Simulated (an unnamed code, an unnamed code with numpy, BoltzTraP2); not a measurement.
## Strain and the band edges of Ca2AsI

What does a small strain do to the gap and valleys of Ca2AsI? The cell was relaxed beforehand at this level; its volume lies 8.7 % under that of the starting entry.

Program: the unnamed code. Level of theory: DFT LDA, scalar-relativistic, plane waves, PAW. Results are calculated unless marked as measured.

Most raw output is cut from this account.

### Step 1. The starting structure

The structure is trigonal, space group R-3m (No. 166). The conventional cell has a = 4.267 Å, b = 4.267 Å, c = 21.618 Å, α = 90.00°, β = 90.00°, γ = 120.00°. Nearest to Ca lie 3 As at 2.85 Å and 3 I at 3.29 Å. As has 6 Ca at 2.85 Å nearest. I has 6 Ca at 3.29 Å nearest. Farther neighbours and most contacts between anions are not listed.

### Step 2. Tighter thresholds

The runs that follow take small differences, which need a base closer to rest than an ordinary relaxation gives.

Input file input.yaml:

```yaml
crystal:
  lattice:
    - [2.1333652197, 1.2316991454, 7.2060079084]
    - [-2.1333652197, 1.2316991454, 7.2060079084]
    - [0.0, -2.4633978062, 7.2060079912]
  atoms:
    - { symbol: Ca, position: [0.2326522509, 0.2326522509, 0.2326522509] }
    - { symbol: Ca, position: [0.7673477491, 0.7673477491, 0.7673477491] }
    - { symbol: As, position: [0.5, 0.5, 0.5] }
    - { symbol: I, position: [1.0, 0.0, 0.0] }
kpoints:
  mp_grid: { grid: [9, 9, 9] }
hamiltonian:
  xc: lda
scf:
  occupations: { method: fixed }
output:
  forces: true
  stress: true
  eigenvalues: true
relax:
  adjacent_minimum: "off"
  f_tol: 0.001
  max_steps: 60
  cell: { stress_tol: 0.01 }
```

Launch:

```sh
$ dft run input.yaml --threads 2 --pin off --max-ram 5120MiB --backend cpu --events-out ev --progress --plain --runs-dir out
```

Elapsed: 27 s, on 2 threads of Intel Xeon Platinum 8375C at 2.90GHz (Ice Lake), shared host; peak memory 0.61 GiB.

Little changed from the start: no atom moved by 0.005 Å and no cell edge by 0.1 %.

This step gave:

* free energy: -15680.6586 eV
* pressure: 5.21e-4 GPa
* energy per atom: -3920.1647 eV
* volume per atom: 28.41 Å³
* VBM k: 0, 0, 0
* CBM k: 0.1111, -0.4444, -0.4444
* gap on the ground-state mesh: 1.251 eV
* direct gap on the ground-state mesh: 1.578 eV

### Step 3. Effective masses

The curvature is taken from levels at small steps around each extremum, in 13 directions and at two step lengths.

Input file input.yaml:

```yaml
crystal:
  lattice:
    - [2.1338172981, 1.2319601529, 7.2043550867]
    - [-2.1338172981, 1.2319601529, 7.2043550867]
    - [0.0, -2.4639198214, 7.2043551695]
  atoms:
    - { symbol: Ca, position: [0.2326414727, 0.2326414727, 0.2326414727] }
    - { symbol: Ca, position: [0.7673585273, 0.7673585273, 0.7673585273] }
    - { symbol: As, position: [0.5, 0.5, 0.5] }
    - { symbol: I, position: [1.0, 0.0, 0.0] }
kpoints:
  mp_grid: { grid: [9, 9, 9] }
hamiltonian:
  xc: lda
scf:
  occupations: { method: gaussian, width: 0.01 }
  n_extra_bands: 10
output:
  eigenvalues: true
  eigenstates:
    kpoints:
      - [0.0, -0.5, -0.5]
      - [0.002716861, -0.502716861, -0.5]
      - [0.00156858, -0.49843142, -0.50313716]
      - [0.00917287, -0.49082713, -0.49082713]
      - [0.003030264, -0.500811957, -0.502218307]
      - [0.000811957, -0.503030264, -0.497781693]
      - [0.008407309, -0.495434912, -0.493513801]
      - [-0.004565088, -0.508407309, -0.506486199]
      [... 98 more points cut here ...]
checkpoint:
  read: start.run
  write: ck
  compress: false
  write_wavefunctions: false
  write_every: 100000
```

Wall time 9.2 s (2 threads); peak memory 0.59 GiB; 18 s of CPU time.

Numbers from this step:

```
gap                             : 1.217 eV
least direct gap at the extrema : 1.549 eV
```

Principal masses from central differences at 0.008 and 0.03 1/Å; none where several bands meet, where no mass tensor could be fitted or where the gap at the point is too small for a parabola. Band extrema:

```
      band  point  k1    k2    k3  valleys in the zone  degeneracy  E - E_VBM (eV)  direct gap there (eV)  m1 (m_e)  m2 (m_e)  m3 (m_e)  DOS mass of one valley (m_e)  conductivity mass (m_e)  non-parabolicity (1/eV)
conduction      F   0  -0.5  -0.5                    3           1           1.217                  1.549     0.268     0.293      1.48                         0.487                    0.383                        -
   valence      Γ   0     0     0                    1           2               0                  2.238         -         -         -                             -                        -                        -
```

The refined gap is 1.217 eV, 34 meV under the value on the ground-state mesh, which misses an extremum. Spin–orbit coupling is left out, and with these heavy atoms it can move the edges and change the masses.

### Step 4. Strained cell: uniform, +0.5 %

Uniform scaling of the cell gives the volume potentials and the stiffness against it.

The cell differs from the one that the last finished run ended in (a 7.614 → 7.652 Å, b 7.614 → 7.652 Å, c 7.614 → 7.652 Å).

Input file input.yaml:

```yaml
crystal:
  lattice:
    - [2.1444863846, 1.2381199537, 7.2403768621]
    - [-2.1444863846, 1.2381199537, 7.2403768621]
    - [0.0, -2.4762394205, 7.2403769453]
  atoms:
    - { symbol: Ca, position: [0.2326414727, 0.2326414727, 0.2326414727] }
    - { symbol: Ca, position: [0.7673585273, 0.7673585273, 0.7673585273] }
    - { symbol: As, position: [0.5, 0.5, 0.5] }
    - { symbol: I, position: [1.0, 0.0, 0.0] }
kpoints:
  mp_grid: { grid: [6, 6, 6] }
hamiltonian:
  xc: lda
scf:
  occupations: { method: gaussian, width: 0.01 }
  n_extra_bands: 8
output:
  forces: true
  stress: true
  eigenvalues: true
  eigenstates:
    kpoints: [[0.0, 0.5, 0.5], [0.5, 0.0, 0.5], [0.5, 0.5, 0.0], [0.0, 0.0, 0.0]]
  write_potential: true
  volumetric_format: npy
relax:
  adjacent_minimum: "off"
  f_tol: 0.002
  max_steps: 30
```

Elapsed: 9.1 s, on 2 threads; peak memory 0.48 GiB; 17 s of CPU time.

Step by step:

```
step  energy less that of the first step (eV)  largest force component (eV/Å)
   1                                   0.0000                          0.0587
   2                                   0.0001                          0.0673
   3                                  -0.0004                          0.0001
   4                                  -0.0004                          0.0001
```

Relaxation step 2 was tried and not accepted.

The run keeps the 12 symmetry operations that it works with, so distortions that break them were not tested.

Final coordinates:

```cif
data_structure
_symmetry_space_group_name_H-M 'P 1'
_symmetry_Int_Tables_number 1
_cell_length_a 7.6521
_cell_length_b 7.6521
_cell_length_c 7.6521
_cell_angle_alpha 32.550
_cell_angle_beta 32.550
_cell_angle_gamma 32.550
_cell_volume 115.34
loop_
_atom_site_label
_atom_site_type_symbol
_atom_site_fract_x
_atom_site_fract_y
_atom_site_fract_z
_atom_site_occupancy
Ca1 Ca 0.23231 0.23231 0.23231 1
Ca2 Ca 0.76769 0.76769 0.76769 1
As3 As 0.50000 0.50000 0.50000 1
I4 I 0.00000 0.00000 0.00000 1
```

From the run's Fermi level; bands 1 to 26 are filled. Levels at the listed points:

```
 k1   k2   k3  band 24 (eV)  band 25 (eV)  band 26 (eV)  band 27 (eV)  band 28 (eV)  band 29 (eV)
  0  0.5  0.5        -2.281        -1.111       -0.9586        0.6349         2.136         2.336
0.5    0  0.5        -2.281        -1.111       -0.9586        0.6349         2.136         2.336
0.5  0.5    0        -2.281        -1.111       -0.9586        0.6349         2.136         2.336
  0    0    0        -1.162       -0.6348       -0.6348          1.57         2.221         2.221
```

The pressure is -0.55 GPa.

From the first step to the last the energy fell by 0.000 eV, and the largest move was 0.007 Å (Ca1 and 1 other atom alike).

### Step 5. Strained cell: uniform, -0.5 %

The same strain reversed: the difference of the two runs gives the linear term.

The cell differs from the one that the last finished run ended in (a 7.652 → 7.576 Å, b 7.652 → 7.576 Å, c 7.652 → 7.576 Å).

Changes to input.yaml since step 4:

```diff
@@ -2,5 +2,5 @@
   lattice:
-    - [2.1444863846, 1.2381199537, 7.2403768621]
-    - [-2.1444863846, 1.2381199537, 7.2403768621]
-    - [0.0, -2.4762394205, 7.2403769453]
+    - [2.1231482116, 1.2258003522, 7.1683333112]
+    - [-2.1231482116, 1.2258003522, 7.1683333112]
+    - [0.0, -2.4516002223, 7.1683333936]
   atoms:
```

Wall time 8.8 s (2 threads); peak memory 0.51 GiB; 17 s of CPU time.

The steps of the relaxation:

```
step  energy less that of the first step (eV)  largest force component (eV/Å)
   1                                   0.0000                          0.0569
   2                                   0.0002                          0.0707
   3                                  -0.0004                          0.0001
   4                                  -0.0004                          0.0001
```

Relaxation step 2 was tried and not accepted.

Forces are held to the 12 operations that the run works with; a distortion that breaks them can't arise in this run.

The relaxed structure:

```xyz
4
Lattice="2.1231 1.2258 7.1683 -2.1231 1.2258 7.1683 0.0000 -2.4516 7.1683" Properties=species:S:1:pos:R:3 pbc="T T T"
Ca    0.0000    0.0000    5.0096
Ca    0.0000    0.0000   16.4954
As    0.0000    0.0000   10.7525
I     2.1231    1.2258    7.1683
```

From the run's Fermi level; bands 1 to 26 are filled. Levels at the listed points:

```
 k1   k2   k3  band 24 (eV)  band 25 (eV)  band 26 (eV)  band 27 (eV)  band 28 (eV)  band 29 (eV)
  0  0.5  0.5         -2.27        -1.115       -0.9224        0.5813           2.2         2.415
0.5    0  0.5         -2.27        -1.115       -0.9224        0.5813           2.2         2.415
0.5  0.5    0         -2.27        -1.115       -0.9224        0.5813           2.2         2.415
  0    0    0        -1.134       -0.5813       -0.5813         1.689         2.238         2.238
```

The pressure is 0.61 GPa.

### Step 6. Strained cell: along x, +0.5 %

A stretch along x gives the potentials and stresses for that axis.

The cell differs from the one that the last finished run ended in (a 7.576 → 7.617 Å, b 7.576 → 7.617 Å, c 7.576 → 7.614 Å).

Changes to input.yaml since step 5:

```diff
@@ -2,5 +2,5 @@
   lattice:
-    - [2.1231482116, 1.2258003522, 7.1683333112]
-    - [-2.1231482116, 1.2258003522, 7.1683333112]
-    - [0.0, -2.4516002223, 7.1683333936]
+    - [2.1444863846, 1.2319601529, 7.2043550867]
+    - [-2.1444863846, 1.2319601529, 7.2043550867]
+    - [0.0, -2.4639198214, 7.2043551695]
   atoms:
```

It took 18 s on 2 threads; peak memory 0.59 GiB; 35 s of CPU time.

Hardly anything moved in the relaxation; the energy changed by under 0.2 meV an atom.

From the run's Fermi level; bands 1 to 26 are filled. Levels at the listed points:

```
 k1   k2   k3  band 24 (eV)  band 25 (eV)  band 26 (eV)  band 27 (eV)  band 28 (eV)  band 29 (eV)
  0  0.5  0.5        -2.276         -1.11       -0.9434        0.6138          2.16         2.366
0.5    0  0.5        -2.276         -1.11       -0.9434        0.6138          2.16         2.366
0.5  0.5    0        -2.272         -1.11       -0.9733        0.6126         2.154         2.361
  0    0    0        -1.145       -0.6369       -0.6126         1.602           2.2         2.233
```

### Step 7. Strained cell: along x, -0.5 %

The cell differs from the one that the last finished run ended in (γ 32.7 → 32.4°; other edges change by under 0.2 %).

Changes to input.yaml since step 6:

```diff
@@ -2,4 +2,4 @@
   lattice:
-    - [2.1444863846, 1.2319601529, 7.2043550867]
-    - [-2.1444863846, 1.2319601529, 7.2043550867]
+    - [2.1231482116, 1.2319601529, 7.2043550867]
+    - [-2.1231482116, 1.2319601529, 7.2043550867]
     - [0.0, -2.4639198214, 7.2043551695]
```

Wall time 15 s (2 threads); peak memory 0.58 GiB; 28 s of CPU time.

Hardly anything moved in the relaxation; the energy changed by under 0.2 meV an atom.

From the run's Fermi level; bands 1 to 26 are filled. Levels at the listed points:

```
 k1   k2   k3  band 24 (eV)  band 25 (eV)  band 26 (eV)  band 27 (eV)  band 28 (eV)  band 29 (eV)
  0  0.5  0.5        -2.288        -1.129       -0.9498        0.5913         2.162         2.371
0.5    0  0.5        -2.288        -1.129       -0.9498        0.5913         2.162         2.371
0.5  0.5    0        -2.291        -1.128       -0.9193        0.5922         2.167         2.378
  0    0    0        -1.164       -0.6165       -0.5912         1.645         2.214         2.247
```

### Step 8. Strained cell: along z, +0.5 %

A stretch along z gives the potentials and stresses for that axis.

The cell differs from the one that the last finished run ended in (a 7.611 → 7.648 Å, b 7.611 → 7.648 Å, c 7.614 → 7.648 Å).

Changes to input.yaml since step 7:

```diff
@@ -2,5 +2,5 @@
   lattice:
-    - [2.1231482116, 1.2319601529, 7.2043550867]
-    - [-2.1231482116, 1.2319601529, 7.2043550867]
-    - [0.0, -2.4639198214, 7.2043551695]
+    - [2.1338172981, 1.2319601529, 7.2403768621]
+    - [-2.1338172981, 1.2319601529, 7.2403768621]
+    - [0.0, -2.4639198214, 7.2403769453]
   atoms:
```

Wall time 8.8 s (2 threads); peak memory 0.51 GiB.

From the run's Fermi level; bands 1 to 26 are filled. Levels at the listed points:

```
 k1   k2   k3  band 24 (eV)  band 25 (eV)  band 26 (eV)  band 27 (eV)  band 28 (eV)  band 29 (eV)
  0  0.5  0.5        -2.295        -1.129        -0.945        0.6143         2.141         2.346
0.5    0  0.5        -2.295        -1.129        -0.945        0.6143         2.141         2.346
0.5  0.5    0        -2.295        -1.129        -0.945        0.6143         2.141         2.346
  0    0    0         -1.18       -0.6143       -0.6143         1.613         2.236         2.236
```

### Step 9. Strained cell: along z, -0.5 %

The cell differs from the one that the last finished run ended in (a 7.648 → 7.580 Å, b 7.648 → 7.580 Å, c 7.648 → 7.580 Å, α 32.4 → 32.7°, β 32.4 → 32.7°, γ 32.4 → 32.7°).

Changes to input.yaml since step 8:

```diff
@@ -2,5 +2,5 @@
   lattice:
-    - [2.1338172981, 1.2319601529, 7.2403768621]
-    - [-2.1338172981, 1.2319601529, 7.2403768621]
-    - [0.0, -2.4639198214, 7.2403769453]
+    - [2.1338172981, 1.2319601529, 7.1683333112]
+    - [-2.1338172981, 1.2319601529, 7.1683333112]
+    - [0.0, -2.4639198214, 7.1683333936]
   atoms:
```

Wall time 8.6 s (2 threads); peak memory 0.5 GiB.

From the run's Fermi level; bands 1 to 26 are filled. Levels at the listed points:

```
 k1   k2   k3  band 24 (eV)  band 25 (eV)  band 26 (eV)  band 27 (eV)  band 28 (eV)  band 29 (eV)
  0  0.5  0.5        -2.256        -1.097       -0.9365        0.6026         2.193         2.405
0.5    0  0.5        -2.256        -1.097       -0.9365        0.6026         2.193         2.405
0.5  0.5    0        -2.256        -1.097       -0.9365        0.6026         2.193         2.405
  0    0    0        -1.117       -0.6026       -0.6026         1.645         2.223         2.223
```

### Step 10. Deformation potentials

Levels of different cells share no zero. Differences between bands need none; single edges are taken against a deep semicore band.

This step: DFT LDA, scalar-relativistic, plane waves, PAW (unnamed code with numpy post-processing).

Numbers from this step:

```yaml
modulus_for_uniform_scaling_voigt: 38.5 GPa
conduction_volume_potential: -0.222 eV, from the deepest semicore band
valence_volume_potential: -3.79 eV, from the deepest semicore band
longitudinal_constants: 77.1, 77.1, 57.4 GPa, along x, y and z of the run's Cartesian frame, ions relaxed
effective_acoustic_potentials: 0.25, 4.08 eV, electrons and holes, as the scattering model takes them: the volume part, with a shear part where a uniaxial potential or b and d were obtained; below cubic symmetry the r.m.s. over the strain directions that were run, each counted once
bulk_modulus: 37.8 GPa
volume_deformation_potential_of_the_gap: 3.568 eV, dE_gap/dlnV
pressure_coefficient_of_the_gap: -89.3 meV/GPa
```

Central differences at +-0.005; hydro per unit volume strain; mean over a degenerate set; potential at the nuclei: smooth potential under a Gaussian of 0.2 Å, mean over atoms; neither reference gives absolute potentials. Deformation, by row:

```
strain        band  point  kx (Å⁻¹)  ky (Å⁻¹)  kz (Å⁻¹)  dE/d(strain), from the electrostatic potential at the nuclei (eV)  the same from the deepest semicore band (eV)  lowest branch less the mean (eV)  highest branch less the mean (eV)
 hydro  conduction      F     0.736     0.425    -0.291                                                                  -                                        -0.222                                 -                                  -
 hydro     valence      Γ         0         0         0                                                                  -                                         -3.79                                 0                                  0
    xx  conduction      F     0.736     0.425    -0.291                                                                  -                                        -0.244                                 -                                  -
    xx  conduction      F         0     -0.85    -0.291                                                                  -                                        -0.467                                 -                                  -
    xx     valence      Γ         0         0         0                                                                  -                                        -4.591                            -2.482                              2.482
    zz  conduction      F     0.736     0.425    -0.291                                                                  -                                        -0.127                                 -                                  -
    zz     valence      Γ         0         0         0                                                                  -                                        -2.473                                 0                                  0
```

One per cent more volume, by uniform scaling, moves the gap of 1.22 eV by +36 meV.

### Step 11. Results

- modulus for uniform scaling (Voigt): 38.5 GPa
- conduction volume potential: -0.222 eV, from the deepest semicore band
- valence volume potential: -3.79 eV, from the deepest semicore band
- longitudinal constants: 77.1, 77.1, 57.4 GPa, along x, y and z of the run's Cartesian frame, ions relaxed
- effective acoustic potentials: 0.25, 4.08 eV, electrons and holes, as the scattering model takes them: the volume part, with a shear part where a uniaxial potential or b and d were obtained; below cubic symmetry the r.m.s. over the strain directions that were run, each counted once
- bulk modulus: 37.8 GPa
- volume deformation potential of the gap: 3.568 eV, dE_gap/dlnV
- pressure coefficient of the gap: -89.3 meV/GPa

**Reading.** The gap changes by 3.57 eV per unit of uniform volume strain, and by -89 meV per GPa of hydrostatic pressure. Uniform shrinking of the cell narrows the gap. Differences between bands need no reference. Shifts of a single edge depend on the reference, and the one used here is not absolute. Spin–orbit coupling is left out, which can shift and split bands of the heavier elements. Below cubic symmetry pressure strains the axes unequally, so the pressure coefficient is built from the potentials along the axes and differs from −a/B.

[Launcher and loader lines and one remark on files are left out of these logs.]

[Logs are printed without paths, hosts, clocks, repeated set-up lines and the standing remarks that a program may print on its own settings, such as how far it seeks lower states.]

[Hosts, paths, dates, database ids (printed as entryN), source tags and the programs' standing remarks are cut or masked in the printed files.]
